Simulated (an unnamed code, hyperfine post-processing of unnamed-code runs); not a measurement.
# Hyperfine shifts in NiI2 from spin-polarised DFT

Wanted: contact shifts and dipolar anisotropies of 127I in paramagnetic NiI2 at 340 K.

Method: DFT, PBEsol+U, plane-wave PAW, default files (PAW set soft_2), collinear spin, scalar-relativistic, in the unnamed code.

Most raw output is cut from this account.

## Step 1: The starting structure

It takes space group R-3m (No. 166, trigonal). Conventional cell: a = 3.892 Å, b = 3.892 Å, c = 19.634 Å, α = 90.00°, β = 90.00°, γ = 120.00°. Nearest to I lie 3 Ni at 2.71 Å. Nearest to Ni lie 6 I at 2.71 Å. Farther neighbours and most contacts between anions are not listed.

The cell is an entry of the Crystallography Open Database; it need not be the form that is stable at ambient conditions. The run's cell holds 6 atoms, a multiple of the primitive cell, so that one ion can be reversed against another. The atoms were relaxed beforehand at this level of theory at fixed cell, with all moments parallel.

## Step 2: The ferromagnetic state

The hyperfine field is read from the state with all Ni moments parallel, which stands for the saturated paramagnet. A Hubbard U holds the open shell closer to the ion than the plain functional does, which changes how much spin reaches the ligands.

File input.yaml:

```yaml
crystal:
  lattice:
    - [-3.892, 6.74114174, 0.0]
    - [-3.892, 0.0, 0.0]
    - [-1.946, 1.12352362, 6.54466667]
  atoms:
    - { symbol: I, position: [0.128156836, 0.2563036713, 0.2310789854] }
    - { symbol: I, position: [0.628156836, 0.2563036713, 0.2310789854] }
    - { symbol: I, position: [0.371843164, 0.7436963287, 0.7689210146] }
    - { symbol: I, position: [0.871843164, 0.7436963287, 0.7689210146] }
    - { symbol: Ni, position: [0.0, 0.0, 0.0], spin: 2.0 }
    - { symbol: Ni, position: [0.5, 0.0, 0.0], spin: 2.0 }
magnetization:
  spin_polarized: true
kpoints:
  mp_grid: { grid: [7, 7, 7] }
scf:
  lower_state_search: "off"
  occupations: { method: fermi_dirac, width: 0.02 }
hamiltonian:
  xc: pbesol
  hubbard: [{ species: Ni, l: d, u_eff: 4 }]
output:
  efg:
    contact_densities: true
    quadrupole_moments_barn: { I: -0.68822, Ni: 0.162 }
  forces: false
  write_density: true
  write_potential: true
  elf: true
  volumetric_format: npy
```

The run is started by

```console
dft run input.yaml --threads 4 --pin off --max-ram 8192MiB --backend cpu --events-out ev --progress --plain --runs-dir out
```

It took 48 s on 4 threads of Intel Xeon Platinum 8375C at 2.90GHz (Ice Lake), shared host; peak memory 1.9 GiB.

The cell holds 4.00 μB on 2 Ni, so S = 1.00. The contact field is B = (2μ₀/3) μB ρ_s, 7.769 T for 1 e/Å³, and A_iso = γB/(2πS) sums over all ions. The valence part leaves out the polarisation of the shells that the files keep in the core (H has none; for Li and Na most or all inner electrons count as valence):

```tsv
site	atom	atoms in cell	links to Ni	field (T)	valence part (T)	A_iso (MHz)
I	1	4	bonded to 3 Ni at 2.71 Å	27.3	27.2	234
```

Spin density in the ac plane at fractional y = 0.000, with atoms of Ni within 0.2 Å of it.

Ten even steps from '0' (0.0 e/Å³) to '9' (4.1 e/Å³), each cell a mean:
```
6300000000353000000003
0000000000000000000000
0000000000000000000000
0000000000000000000000
0000000000000000000000
0000000000000000000000
0000000000000000000000
0000000000000000000000
0000000000000000000000
0000000000000000000000
0000000000000000000000
0000000000000000000000
0000000000000000000000
0000000000000000000000
0000000000000000000000
0000000000000000000000
0000000000000000000000
2000000001220000000002
9200000000692000000006
```
Columns run along a (7.8 Å), rows up along c (6.9 Å). Atoms in or near the plane, at fractional coordinates: Ni at (0.00, 0.00), Ni at (0.50, 0.00).

## Step 3: Spin flips

Above the ordering point the moments are not free: their couplings set the Weiss constant, which scales every shift. Reversing one ion measures these couplings, and shows at once how much of each shift that ion sends.

input.yaml, the sections that differ from step 2:

```yaml
crystal:
  lattice:
    - [-3.892, 6.74114174, 0.0]
    - [-3.892, 0.0, 0.0]
    - [-1.946, 1.12352362, 6.54466667]
  atoms:
    - { symbol: I, position: [0.128156836, 0.2563036713, 0.2310789854] }
    - { symbol: I, position: [0.628156836, 0.2563036713, 0.2310789854] }
    - { symbol: I, position: [0.371843164, 0.7436963287, 0.7689210146] }
    - { symbol: I, position: [0.871843164, 0.7436963287, 0.7689210146] }
    - { symbol: Ni, position: [0.0, 0.0, 0.0], spin: -1.4 }
    - { symbol: Ni, position: [0.5, 0.0, 0.0], spin: 1.4 }
output:
  efg:
    contact_densities: true
    quadrupole_moments_barn: { I: -0.68822, Ni: 0.162 }
  forces: false
# magnetization, kpoints, scf, hamiltonian: as in step 2
```

It took 26 s on 4 threads; peak memory 1.9 GiB; 97 s of CPU time.

The parallel state has -41337.4450 eV at zero smearing. Each flip reverses one ion with all its periodic images. It gives an energy and, by half the change of the contact field, the share of that set of ions in each shift at 340 K (ppm; atoms of one site can get unlike shares):

```tsv
atom reversed	energy (eV)	change (meV)	I
Ni5	-41337.4358	9.2	25100 / 46900
```

In mean-field theory Θ = ΔE (S + 1) / (6 S k_B): Θ = 36 K. Couplings between an ion and its own images are missing, and in this cell images lie no farther than 1.2 times the shortest distance between magnetic ions, so couplings that may matter are lost and this Θ is not relied on. Θ = 0 is used for the shifts.

## Step 4: The ladder of functionals

Spin transfer to the ligands hangs on how far the functional delocalises the open shell, so other levels show how much the fields depend on it.

Contact fields (T) with all moments parallel; times on 4 threads of Intel Xeon Platinum 8375C at 2.90GHz (Ice Lake), shared host. B3LYP ran on a 5×5×5 mesh, against 7×7×7 for the first row.

```tsv
level	moment (μB)	time	I
PBEsol +U Ni 4 eV	4.00	48 s	27.3
LDA +U Ni 6.2 eV	4.00	51 s	27.3
B3LYP	4.00	7.5 min	32.0
```

Not finished: PBEsol+U on JTH files (refused after 0.02 s).

## Step 5: Scaling to the paramagnet

The shift is δ = B · g μB (S + 1) / (3 k_B (T − Θ)) with g = 2; at 340 K and Θ = 0 K one tesla gives 2634 ppm. The anisotropy is a sum over point dipoles on the Ni ions, scaled alike; on atoms bound to Ni, spin in their own p shell adds an anisotropy that this leaves out.

```tsv
site	nucleus	δ_iso (ppm)	with the calculated Θ	reduced anisotropy (ppm)	asymmetry
I	127I	72000	80400	-74	0.00
```

The reduced anisotropy is δ_zz − δ_iso, with zz the principal value farthest from δ_iso. The Weiss constant adds its own doubt: exchange couplings from semilocal functionals with a U can miss even their sign, and a Θ lower by 100 K would lower every shift by 23 %.

## Step 6: A run that failed

One trial run was spoilt on purpose (too few SCF iterations).

Edit input.yaml of step 3 so:

```diff
@@ -10,4 +10,4 @@
     - { symbol: I, position: [0.871843164, 0.7436963287, 0.7689210146] }
-    - { symbol: Ni, position: [0.0, 0.0, 0.0], spin: -1.4 }
-    - { symbol: Ni, position: [0.5, 0.0, 0.0], spin: 1.4 }
+    - { symbol: Ni, position: [0.0, 0.0, 0.0], spin: 2.0 }
+    - { symbol: Ni, position: [0.5, 0.0, 0.0], spin: 2.0 }
 magnetization:
@@ -19,2 +19,3 @@
   occupations: { method: fermi_dirac, width: 0.02 }
+  max_iter: 3
 hamiltonian:
@@ -26,2 +27,2 @@
     quadrupole_moments_barn: { I: -0.68822, Ni: 0.162 }
-  forces: false
+  forces: true
```

Wall time 14 s (4 threads); peak memory 1.9 GiB.

It did not converge. It gives no fields.

## Step 7: Summary of results

```json
{"spin of Ni": "1.00", "Weiss constant, mean field (rough, not used)": "36 K", "127I contact shift at 340 K, Θ = 0 K": "72000 ppm"}
```

What this shows: At 340 K the Ni moments shift 127I on I by 72000 ppm, scaled with a pure Curie law. No measured Weiss constant is at hand, and the one from single flips is too rough to scale with, so the shifts are given for a pure Curie law; each 30 K of Θ would move them by about 9 %. The flip reverses only 4 of the 6 nearest couplings; if all are alike and farther ones are small, Θ would be near 53 K, and at 340 K every shift would be 1.19 times the value at Θ = 0. The calculated Θ of 36 K would multiply them by 1.12. Over the levels shown that keep the moment, the field at I runs from 27.3 T (LDA +U Ni 6.2 eV) to 32.0 T (B3LYP). 1 further run of this session (trial settings, or flips that did not finish) is not shown. All this holds only well above the ordering temperature and the strongest exchange, neither of which is computed. The orbital (chemical) shift and the pseudocontact shift from g anisotropy are not included. g = 2 is used; Ni²⁺ has g near 2.2, which would raise the shifts by about a tenth. The dipole sum is for a spherical crystallite; bulk susceptibility, which broadens real lines, and quadrupolar couplings are left out.

[Logs are printed without paths, hosts, clocks, repeated set-up lines and the standing remarks that a program may print on its own settings, such as how far it seeks lower states.]

[Hosts, paths, dates, database ids (printed as entryN), source tags and the programs' standing remarks are cut or masked in the printed files.]
